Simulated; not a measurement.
# LuMn2Ge2: which magnetic order is lowest

Does LuMn2Ge2 prefer parallel or opposed moments?

Program: an electronic-structure code. Level of theory: PBEsol; plane-wave spin-polarised DFT, collinear, PAW, self-consistent single point; PAW set soft_1. Results are calculated unless marked as measured.

**1. The structure**

The structure is tetragonal, space group I4/mmm (No. 139). The conventional cell has a = 4.016 Å, b = 4.016 Å, c = 10.851 Å, α = 90.00°, β = 90.00°, γ = 90.00°. Lu has 8 Ge at 3.09 Å and 8 Mn at 3.38 Å nearest. Nearest to Mn lie 4 Ge at 2.50 Å and 4 Mn at 2.84 Å and 4 Lu at 3.38 Å. Nearest to Ge lie 1 Ge at 2.44 Å and 4 Mn at 2.50 Å and 4 Lu at 3.09 Å. Farther neighbours are not listed.

**2. Order 1, typed as ferro ++**

The density is converged from the given moments; the state reached depends on that start.

All moments start parallel, the simplest order.

File input.yaml:

```yaml
crystal:
  lattice:
    - [-2.00801338, 2.00801338, 5.42545768]
    - [2.00801338, -2.00801338, 5.42545768]
    - [2.00801338, 2.00801338, -5.42545768]
  atoms:
    - { symbol: Lu, position: [0.0, 0.0, 0.0] }
    - { symbol: Mn, position: [0.75, 0.25, 0.5], spin: 3.5 }
    - { symbol: Mn, position: [0.25, 0.75, 0.5], spin: 3.5 }
    - { symbol: Ge, position: [0.61238208, 0.61238208, 0.0] }
    - { symbol: Ge, position: [0.38761792, 0.38761792, 0.0] }
magnetization:
  spin_polarized: true
kpoints:
  mp_grid: { grid: [14, 14, 14] }
hamiltonian:
  xc: pbesol
  pseudopotentials: { kind: paw, paw: { folder: soft_1 }, xc_functional: pbe }
scf:
  occupations: { method: fermi_dirac, width: 0.1 }
  lower_state_search: "off"
checkpoint:
  write: ground.run
  compress: false
  write_wavefunctions: false
  write_every: 100000
```

Command:

```console
> dft run input.yaml --threads 4 --pin off --max-ram 8192MiB --backend cpu --events-out ev --progress --plain --runs-dir out
```

Numbers of over 12 decimals in the logs are rounded to 6 here.

Log:

```text
basis.fft_grid_basis auto: the FFT boxes are laid along the combinations [[1, 0, 1], [0, 1, 1], [0, 0, 1]] of the cell's own vectors, 4.016, 4.016 and 6.124 Å long. The dense box has 27×27×45 points. Along the cell's own vectors, as sized, it would have 45×45×45, 2.78 times as many. Of the 16 symmetry operations that the crystal satisfies within crystal.symmetry.tolerance (time reversal apart; of a slab, those that k [...]
Engine: dft, aarch64-unknown-linux-gnu
Pseudopotentials: kind: paw
Pseudopotential: Lu, paw, valence charge 25, recommended cutoff 420 eV (normal), soft_1/Lu.paw
Pseudopotential: Mn, paw, valence charge 15, recommended cutoff 420 eV (normal), soft_1/Mn.paw
Pseudopotential: Ge, paw, valence charge 14, recommended cutoff 420 eV (normal), soft_1/Ge.paw
Functional definition: PBEsol
  exchange = pbesol_x
  correlation = pbesol_c
Crystal: 5 atoms, lattice volume = 87.504 Å³
Basis set: ecut = 420 eV, 1711 PW (Γ), FFT grids on a1+a3, a2+a3, a3
Bands: 54, of which v1, the nominal top of the filled ones, is band 42 counted from 1 (41 counted from 0)
Symmetry: 16 space group operations
Space group: I4/mmm (ITA 139), of the structure as read, at distance tolerance 4.4e-5 Å
Magnetic group: BNS 139.531 (UNI 1191), of the structure as read, at distance tolerance 4.4e-5 Å
k-points: 244 of 2744
Non-local potential: Lu, projectors of the file, l = 0: 3, l = 1: 2, l = 2: 2, l = 3: 3
Non-local potential: Mn, projectors of the file, l = 0: 3, l = 1: 2, l = 2: 3, l = 3: 1
Non-local potential: Ge, projectors of the file, l = 0: 2, l = 1: 2, l = 2: 3, l = 3: 1
PAW form: soft (Blöchl's): semilocal exchange-correlation on the pseudo side does not see the compensation charge
PAW frozen core: Lu, regenerated for the run's functional, and the local potential with it (the file was generated under x = pbe(κ = 0.804, μ = 0.219515), c = pbe(β = 0.066725))
PAW frozen core: Mn, regenerated for the run's functional, and the local potential with it (the file was generated under x = pbe(κ = 0.804, μ = 0.219515), c = pbe(β = 0.066725))
PAW frozen core: Ge, regenerated for the run's functional, and the local potential with it (the file was generated under x = pbe(κ = 0.804, μ = 0.219515), c = pbe(β = 0.066725))
PAW one-centre angular grid: Lu, 590 points (default); XC on 64 Gauss nodes
PAW one-centre angular grid: Mn, 590 points (default); XC on 64 Gauss nodes
PAW one-centre angular grid: Ge, 590 points (default); XC on 64 Gauss nodes
Initial density: superposition of atomic densities (chi_scale 0.1, normalization cell, long waves kept (reshape's long-wave potential 0.01 eV rms))
Starting moments: Σ|m| = 7 μB on 2 of 5 sites
Initial wavefunctions: pseudopotential atomic-orbital guess
Functional: x = pbesol(κ = 0.804, μ = 0.123457), c = pbesol(β = 0.046)
iter 1 solved again at ethr=1.30e-3 eV; its pass at ethr=3.10e-3 eV (dr2=1.08e0 eV) is discarded
SCF iter   1: F=—  HF=-30858.433000 eV  |F-HF|=—  |Δ(HF+E_count)|=         —  Δρ=3.84e-2 (↑3.84e-2 ↓2.19e-2)  dr2=1.08e0  dr2_m=4.67e-1  M=5.582 μB ∫|m|=6.237 μB  β_m=0.30  ethr=1.30e-3  ⟨swp⟩=1.8  Hψ=144735  notcnv=0
Mixer restart at iter 1: flushing history
preconditioner: auto → Kerker (q_TF=auto, 2.704 Å⁻¹)  [metal: Δε(μ)=0.001 eV  Ē_g=15.430 eV  σ=0.100 eV  W_gap=0.00  n_scr=32 (ndim 8)  ℏωp=32.0 eV  f_vac=0.000  D(μ)=4.48/eV (n_scr^D=32)]
spin=Collinear: Kerker preconditioning applied to the charge; magnetization (m = ρ↑ − ρ↓) channel mixes plain (no charge-response kernel on spin).
spin-set hold released at iteration 1 (the charge has settled, or the pull on large starting moments outlasts its swing): the magnetisation degrees of freedom join the quasi-Newton model from the next iteration; the mixer history was flushed
SCF iter   2: F=—  HF=-30858.374433 eV  |F-HF|=—  |Δ(HF+E_count)|=   5.86e-2  Δρ=2.51e-2 (↑1.79e-2 ↓2.51e-2)  dr2=6.65e-1  dr2_m=2.57e-1  M=5.430 μB ∫|m|=6.137 μB  β_m=0.46  ethr=1.30e-3  ⟨swp⟩=3.4  Hψ=52770  notcnv=0
SCF iter   3: F=—  HF=-30858.445792 eV  |F-HF|=—  |Δ(HF+E_count)|=   7.14e-2  Δρ=1.77e-2 (↑1.73e-2 ↓1.77e-2)  dr2=2.65e-1  dr2_m=1.97e-1  M=5.188 μB ∫|m|=5.955 μB  β_m=0.46  ethr=8.01e-4  ⟨swp⟩=2.6  Hψ=39643  notcnv=0  defer=864
SCF iter   4: F=—  HF=-30858.520243 eV  |F-HF|=—  |Δ(HF+E_count)|=   7.45e-2  Δρ=1.10e-2 (↑1.05e-2 ↓1.10e-2)  dr2=9.73e-2  dr2_m=8.04e-2  M=4.845 μB ∫|m|=5.660 μB  β_m=0.66  ethr=3.20e-4  ⟨swp⟩=2.1  Hψ=46067  notcnv=0  defer=864
SCF iter   5: F=—  HF=-30858.534075 eV  |F-HF|=—  |Δ(HF+E_count)|=   1.38e-2  Δρ=5.27e-3 (↑5.27e-3 ↓2.43e-3)  dr2=3.40e-2  dr2_m=3.56e-3  M=4.505 μB ∫|m|=5.323 μB  β_m=0.71  ethr=1.17e-4  ⟨swp⟩=2.6  Hψ=54880  notcnv=0  defer=868
SCF iter   6: F=—  HF=-30858.536195 eV  |F-HF|=—  |Δ(HF+E_count)|=   2.12e-3  Δρ=2.85e-3 (↑2.85e-3 ↓1.09e-3)  dr2=1.01e-2  dr2_m=1.10e-3  M=4.498 μB ∫|m|=5.297 μB  β_m=0.62  ethr=4.09e-5  ⟨swp⟩=3.0  Hψ=62239  notcnv=0  defer=832
SCF iter   7: F=—  HF=-30858.532463 eV  |F-HF|=—  |Δ(HF+E_count)|=   3.73e-3  Δρ=1.64e-3 (↑1.64e-3 ↓3.19e-4)  dr2=2.01e-3  dr2_m=6.30e-4  M=4.489 μB ∫|m|=5.282 μB  β_m=0.68  ethr=1.22e-5  ⟨swp⟩=3.0  Hψ=45951  notcnv=0  defer=823
SCF iter   8: F=—  HF=-30858.532432 eV  |F-HF|=—  |Δ(HF+E_count)|=   3.05e-5  Δρ=2.91e-4 (↑2.72e-4 ↓2.91e-4)  dr2=1.41e-4  dr2_m=1.26e-5  M=4.461 μB ∫|m|=5.248 μB  β_m=0.84  ethr=2.42e-6  ⟨swp⟩=2.3  Hψ=47544  notcnv=0  defer=825
SCF iter   9: F=—  HF=-30858.532457 eV  |F-HF|=—  |Δ(HF+E_count)|=   2.46e-5  Δρ=1.53e-4 (↑7.74e-5 ↓1.53e-4)  dr2=2.60e-5  dr2_m=7.09e-6  M=4.465 μB ∫|m|=5.250 μB  β_m=0.84  ethr=1.69e-7  ⟨swp⟩=2.0  Hψ=45873  notcnv=0  defer=826
SCF iter  10: F=—  HF=-30858.532462 eV  |F-HF|=—  |Δ(HF+E_count)|=   4.80e-6  Δρ=1.09e-4 (↑1.09e-4 ↓8.47e-5)  dr2=3.63e-5  dr2_m=1.38e-7  M=4.462 μB ∫|m|=5.246 μB  β_m=0.76  ethr=3.14e-8  ⟨swp⟩=2.1  Hψ=45517  notcnv=0  defer=826
SCF iter  11: F=—  HF=-30858.532458 eV  |F-HF|=—  |Δ(HF+E_count)|=   3.49e-6  Δρ=1.57e-5 (↑1.57e-5 ↓1.14e-5)  dr2=7.26e-7  dr2_m=2.43e-8  M=4.462 μB ∫|m|=5.246 μB  β_m=0.88  ethr=3.14e-8  ⟨swp⟩=2.0  Hψ=29570  notcnv=0  defer=826
SCF iter  12: F=—  HF=-30858.532458 eV  |F-HF|=—  |Δ(HF+E_count)|=   2.98e-7  Δρ=1.52e-5 (↑1.18e-5 ↓1.52e-5)  dr2=7.43e-7  dr2_m=5.22e-9  M=4.462 μB ∫|m|=5.245 μB  β_m=0.94  ethr=8.74e-10  ⟨swp⟩=3.0  Hψ=59772  notcnv=0  defer=826
SCF iter  13: F=—  HF=-30858.532458 eV  |F-HF|=—  |Δ(HF+E_count)|=   6.14e-8  Δρ=1.18e-5 (↑1.18e-5 ↓8.53e-6)  dr2=4.13e-7  dr2_m=2.54e-9  M=4.462 μB ∫|m|=5.245 μB  β_m=0.82  ethr=8.74e-10  ⟨swp⟩=2.0  Hψ=29592  notcnv=0  defer=826
SCF iter  14: F=-30858.532458 eV  HF=-30858.532458 eV  |F-HF|=7.56e-9  |Δ(HF+E_count)|=   4.05e-8  Δρ=1.20e-6 (↑1.20e-6 ↓8.70e-7)  dr2=3.16e-9  dr2_m=3.40e-10  M=4.462 μB ∫|m|=5.245 μB  ethr=1.20e-10  ⟨swp⟩=3.2  Hψ=90200  notcnv=0
SCF 1 converged in 14 iterations: F = -30858.532458 eV  dr2 = 3.16e-9
  greatest PAW one-centre occupation: 1.000 electrons in one spin orbital (limit 2), on the Mn atom at site 2 (counted from 0), in its partial waves of l = 0
SCF converged after 14 iterations
Magnetization: 4.4617 μB (43.7308 up, 39.2692 down)
Absolute magnetization: 5.2454 μB (∫|ρ↑−ρ↓|, with the PAW one-centre terms)
Spin contamination: 0.2481 ħ² per cell (⟨S²⟩ above its minimum at these occupations)
Per-site moments (μB) at R_I (Å): [(-0.069844, 1.274838), (2.293928, 1.032240), (2.293928, 1.032240), (-0.065700, 1.006045), (-0.065700, 1.006045)]
Free energy (F): -30858.532458 eV
Harris-Foulkes:  -30858.532458 eV  (|F-HF|=7.56e-9)
Internal energy: -30858.420554 eV  (E = F + TS)
E sigma→0 (E₀):  -30858.476506 eV
Entropy (-TS):   -0.111904 eV (-22.381 meV/atom)
Fermi energy:    14.032746 eV
--- Per-component energies (eV) ---
  E_band       = -631.097339
  E_kinetic    = 1239.120069
  E_local      = -14577.999825  (includes V_loc(G=0)·N_el)
  E_nonlocal   = 2046.321000
  E_hartree    = 6166.258057
  E_xc         = -565.130055
  E_vxc        = -660.613458  (∫ρ·V_xc dr)
  E_paw        = -13843.329414  (= ΣΔE_a)
  E_vpaw       = -1010.440080  (= ΣTr[D̂ρ^β])
  E_aug_tail   = 0.000215  (compensation charges beyond the density's cutoff)
  E_ewald      = -11327.027664
  E_core_change = 3.367061  (= ΣΔE_core)
  E_smearing   = -0.111904  (= −TS)
  E_closure    = 0.000000  (closes the sum)
  Σ components = -30858.532458   (vs F -30858.532458, Δ=0.00e0)
```

The job ended after 68 s (4 threads of Arm Neoverse V1, shared host; peak memory 1.5 GiB; 4 min of CPU time).

The column dr2 measures how far the density is from self-consistency, as an energy; F and HF (Harris–Foulkes) agree once it is small.

Site moment by atom:

| atom | site moment (μB) |
| --- | --- |
| Lu1 | -0.07 |
| Mn2 | 2.29 |
| Mn3 | 2.29 |
| Ge4 | -0.07 |
| Ge5 | -0.07 |

The run ends ferromagnetic, with moments up to 2.29 μB.

**3. Start 2: antiferro +−**

Now an order with opposed moments, at the same cutoff and smearing.

input.yaml: that of step 2 with these lines changed.

```diff
@@ -8,3 +8,3 @@
     - { symbol: Mn, position: [0.75, 0.25, 0.5], spin: 3.5 }
-    - { symbol: Mn, position: [0.25, 0.75, 0.5], spin: 3.5 }
+    - { symbol: Mn, position: [0.25, 0.75, 0.5], spin: -3.5 }
     - { symbol: Ge, position: [0.61238208, 0.61238208, 0.0] }
```

Log:

```text
[...]
Crystal: 5 atoms, lattice volume = 87.504 Å³
Basis set: ecut = 420 eV, 1711 PW (Γ), FFT grids on a1+a3, a2+a3, a3
Bands: 54, of which v1, the nominal top of the filled ones, is band 42 counted from 1 (41 counted from 0)
Symmetry: 8 space group operations
[...]
k-points: 244 of 2744 (time reversal used)
[...]
Starting moments: Σ|m| = 7 μB on 2 of 5 sites
Starting magnetic order: antiferromagnet; an inversion exchanges its spin sublattices: spin-degenerate at every k-point
[...]
SCF iter  16: F=-30858.471685 eV  HF=-30858.471685 eV  |F-HF|=4.20e-8  |Δ(HF+E_count)|=   7.59e-9  Δρ=2.76e-6 (↑2.76e-6 ↓2.00e-6)  dr2=1.99e-8  dr2_m=1.76e-10  M=0.000 μB ∫|m|=6.318 μB  ethr=1.20e-10  ⟨swp⟩=4.0  Hψ=81710  notcnv=0
SCF 1 converged in 16 iterations: F = -30858.471685 eV  dr2 = 1.99e-8
[...]
SCF converged after 16 iterations
Magnetization: 0.0001 μB (41.5000 up, 41.5000 down)
Absolute magnetization: 6.3263 μB (∫|ρ↑−ρ↓|, with the PAW one-centre terms)
[...]
Per-site moments (μB) at R_I (Å): [(2.504502766993586e-7, 1.274838), (2.776453, 1.032240), (-2.776377, 1.032240), (3.392638716357634e-8, 1.006045), (3.392638746481368e-8, 1.006045)]
Free energy (F): -30858.471685 eV
[...]
Internal energy: -30858.313628 eV  (E = F + TS)
E sigma→0 (E₀):  -30858.392656 eV
Entropy (-TS):   -0.158057 eV (-31.611 meV/atom)
Fermi energy:    14.319306 eV
[...]
```

The job ended after 1.9 min (4 threads; peak memory 1.6 GiB; 7.4 min of CPU time).

Site moment by atom:

| atom | site moment (μB) |
| --- | --- |
| Lu1 | 0.00 |
| Mn2 | 2.78 |
| Mn3 | -2.78 |
| Ge4 | 0.00 |
| Ge5 | 0.00 |

The run ends antiferromagnetic, with moments up to 2.78 μB, 12.2 meV an atom above the first run in free energy.

**4. Run 3 (antiferro q=(0,0,1/2) +−−+)**

Wavevectors q are in fractions of the reciprocal vectors of the first cell as typed.

The cell is doubled to 10 atoms to hold this order.

input.yaml, the sections that differ from step 3:

```yaml
crystal:
  lattice:
    - [-2.00801338, 2.00801338, 5.42545768]
    - [2.00801338, -2.00801338, 5.42545768]
    - [4.01602676, 4.01602676, -10.85091536]
  atoms:
    - { symbol: Lu, position: [0.0, 0.0, 0.0] }
    - { symbol: Lu, position: [0.0, 0.0, 0.5] }
    - { symbol: Mn, position: [0.75, 0.25, 0.25], spin: 3.5 }
    - { symbol: Mn, position: [0.75, 0.25, 0.75], spin: -3.5 }
    - { symbol: Mn, position: [0.25, 0.75, 0.25], spin: -3.5 }
    - { symbol: Mn, position: [0.25, 0.75, 0.75], spin: 3.5 }
    - { symbol: Ge, position: [0.61238208, 0.61238208, 0.0] }
    - { symbol: Ge, position: [0.61238208, 0.61238208, 0.5] }
    - { symbol: Ge, position: [0.38761792, 0.38761792, 0.0] }
    - { symbol: Ge, position: [0.38761792, 0.38761792, 0.5] }
kpoints:
  mp_grid: { grid: [14, 14, 7] }
# magnetization, hamiltonian, scf, checkpoint: as in step 3
```

Log:

```text
[...]
Crystal: 10 atoms, lattice volume = 175.009 Å³
Basis set: ecut = 420 eV, 3421 PW (Γ), FFT grids on a1+a2+a3, a2, −a1+a2
Bands: 108, of which v1, the nominal top of the filled ones, is band 83 counted from 1 (82 counted from 0)
Symmetry: 8 space group operations
[...]
k-points: 228 of 1372
[...]
Starting moments: Σ|m| = 14 μB on 4 of 10 sites
[...]
Free energy (F): -61716.629647 eV
[...]
Internal energy: -61716.283836 eV  (E = F + TS)
E sigma→0 (E₀):  -61716.456741 eV
Entropy (-TS):   -0.345811 eV (-34.581 meV/atom)
Fermi energy:    14.119570 eV
[...]
[key lines of the parts left out:]
SCF converged after 15 iterations
Magnetization: 0.0000 μB (83.0000 up, 83.0000 down)
```

Elapsed: 2.2 min, on 4 threads; peak memory 4.2 GiB.

Site moment by atom:

| atom | site moment (μB) |
| --- | --- |
| Lu1 | 0.00 |
| Lu2 | 0.00 |
| Mn3 | 2.54 |
| Mn4 | -2.54 |
| Mn5 | -2.54 |
| Mn6 | 2.54 |
| Ge7 | 0.00 |
| Ge8 | 0.00 |
| Ge9 | 0.00 |
| Ge10 | 0.00 |

The run ends antiferromagnetic, with moments up to 2.54 μB, 43.5 meV an atom above the first run in free energy.

(Continued in part 2 of 2.)

[Logs and program files are shortened in this print: banners, set-up blocks, solver, clock and traceback lines can be left out without a mark of their own.]

[Logs are printed without paths, hosts, clocks, repeated set-up lines and the standing remarks that a program may print on its own settings, such as how far it seeks lower states.]

[Hosts, paths, dates, database ids (printed as entryN), source tags and the programs' standing remarks are cut or masked in the printed files.]

[Where a cell is said to come from a database of computed structures, the database is the Materials Project.]
